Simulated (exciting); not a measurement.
PNF2, space group Cmc2_1, N K edge of atom 7, with 1 P at 1.46 Å and 1 P at 1.52 Å (bent, 140°, site symmetry m); the tensor is averaged over the atoms equivalent by symmetry. Method: exciting, all-electron LAPW+lo, LDA, exchange and screened direct term (singlet BSE), 3×3×3 shifted k points, 39 conduction bands, |G+q| up to 3 bohr⁻¹, full RPA screening with nempty = 71, Lorentzian half width 0.45 eV.

```
P F N
1.0
     4.34500   -2.69000    0.00000
     4.34500    2.69000    0.00000
     0.00000    0.00000    4.86000
P F N
2 4 2
Direct
  0.87100 0.12900 0.50000
  0.12900 0.87100 0.00000
  0.82600 0.42400 0.43200
  0.17400 0.57600 0.93200
  0.57600 0.17400 0.43200
  0.42400 0.82600 0.93200
  0.08500 0.91500 0.29700
  0.91500 0.08500 0.79700
```

Energy from the Kohn–Sham onset, core level to the lowest empty state found on the meshes used; scaled to the maximum of the polarisation mean:

| E (eV) | curve 1 | curve 2 | curve 3 |
| --- | --- | --- | --- |
| -5.5 | 0.02 | 0.02 | 0.04 |
| -5.0 | 0.03 | 0.02 | 0.05 |
| -4.5 | 0.04 | 0.03 | 0.06 |
| -4.0 | 0.05 | 0.04 | 0.09 |
| -3.5 | 0.07 | 0.05 | 0.13 |
| -3.0 | 0.11 | 0.08 | 0.24 |
| -2.5 | 0.19 | 0.14 | 0.49 |
| -2.0 | 0.39 | 0.20 | 1.29 |
| -1.5 | 1.05 | 0.26 | 1.68 |
| -1.0 | 1.29 | 0.54 | 0.81 |
| -0.5 | 0.67 | 0.92 | 0.80 |
| 0.0 | 0.62 | 0.82 | 0.62 |
| 0.5 | 0.68 | 0.72 | 0.36 |
| 1.0 | 0.68 | 0.75 | 0.29 |
| 1.5 | 0.59 | 0.82 | 0.30 |
| 2.0 | 0.45 | 0.82 | 0.32 |
| 2.5 | 0.39 | 0.83 | 0.34 |
| 3.0 | 0.36 | 0.84 | 0.36 |
| 3.5 | 0.42 | 0.75 | 0.28 |
| 4.0 | 0.41 | 0.57 | 0.24 |
| 4.5 | 0.32 | 0.43 | 0.24 |
| 5.0 | 0.23 | 0.32 | 0.29 |
| 5.5 | 0.20 | 0.21 | 0.31 |
| 6.0 | 0.18 | 0.18 | 0.31 |
| 6.5 | 0.17 | 0.17 | 0.36 |
| 7.0 | 0.14 | 0.17 | 0.40 |
| 7.5 | 0.12 | 0.17 | 0.34 |
| 8.0 | 0.12 | 0.17 | 0.33 |
| 8.5 | 0.14 | 0.15 | 0.34 |
| 9.0 | 0.15 | 0.13 | 0.29 |
| 9.5 | 0.12 | 0.13 | 0.31 |
| 10.0 | 0.10 | 0.13 | 0.33 |
| 10.5 | 0.09 | 0.15 | 0.25 |
| 11.0 | 0.08 | 0.16 | 0.20 |
| 11.5 | 0.07 | 0.15 | 0.15 |
| 12.0 | 0.09 | 0.13 | 0.14 |
| 12.5 | 0.09 | 0.12 | 0.14 |
| 13.0 | 0.09 | 0.12 | 0.16 |
| 13.5 | 0.09 | 0.13 | 0.18 |
| 14.0 | 0.09 | 0.15 | 0.18 |
| 14.5 | 0.09 | 0.18 | 0.14 |
| 15.0 | 0.09 | 0.16 | 0.11 |
| 15.5 | 0.08 | 0.13 | 0.11 |
| 16.0 | 0.09 | 0.14 | 0.10 |
| 16.5 | 0.08 | 0.13 | 0.09 |
| 17.0 | 0.10 | 0.12 | 0.07 |
| 17.5 | 0.11 | 0.11 | 0.06 |

Question: The curves are the diagonal elements of Im ε for ε ∥ a, ∥ b and ∥ c. Which is which?

Curve 1: ε ∥ c, maxima -1.2 eV (1.49), 0.7 eV (0.71) and 3.7 eV (0.42). Curve 2: ε ∥ b, maxima -0.5 eV (0.92), 1.7 eV (0.84) and 2.8 eV (0.84); 2 lower ones aren't listed. Curve 3: ε ∥ a, maxima -1.7 eV (1.91), -0.5 eV (0.80) and 6.9 eV (0.41); 3 lower ones aren't listed. A K edge probes the empty p states along ε, which follow the bonds' lengths and directions.

Wall times in the study that this comes from, which may hold more runs than are used here (exciting, LDA, LAPW, PNF2, 8 atoms, k-mesh 3×3×3), all on 4 MPI ranks of Intel Xeon at 2.70GHz, shared host:

| run | empty bands | runs | wall time |
| --- | --- | --- | --- |
| SCF | – | 2 | 14 to 15 min each |
| core-level BSE | 39 | 1 | 34 min |

Each time is that of one step. Some steps read the files of earlier runs, which need not all be listed here.

[Banner, clock and machine lines of the logs are left out without a mark of their own.]

[Logs are printed without paths, hosts, clocks, repeated set-up lines and the standing remarks that a program may print on its own settings, such as how far it seeks lower states.]

[Hosts, paths, dates, database ids (printed as entryN), source tags and the programs' standing remarks are cut or masked in the printed files.]
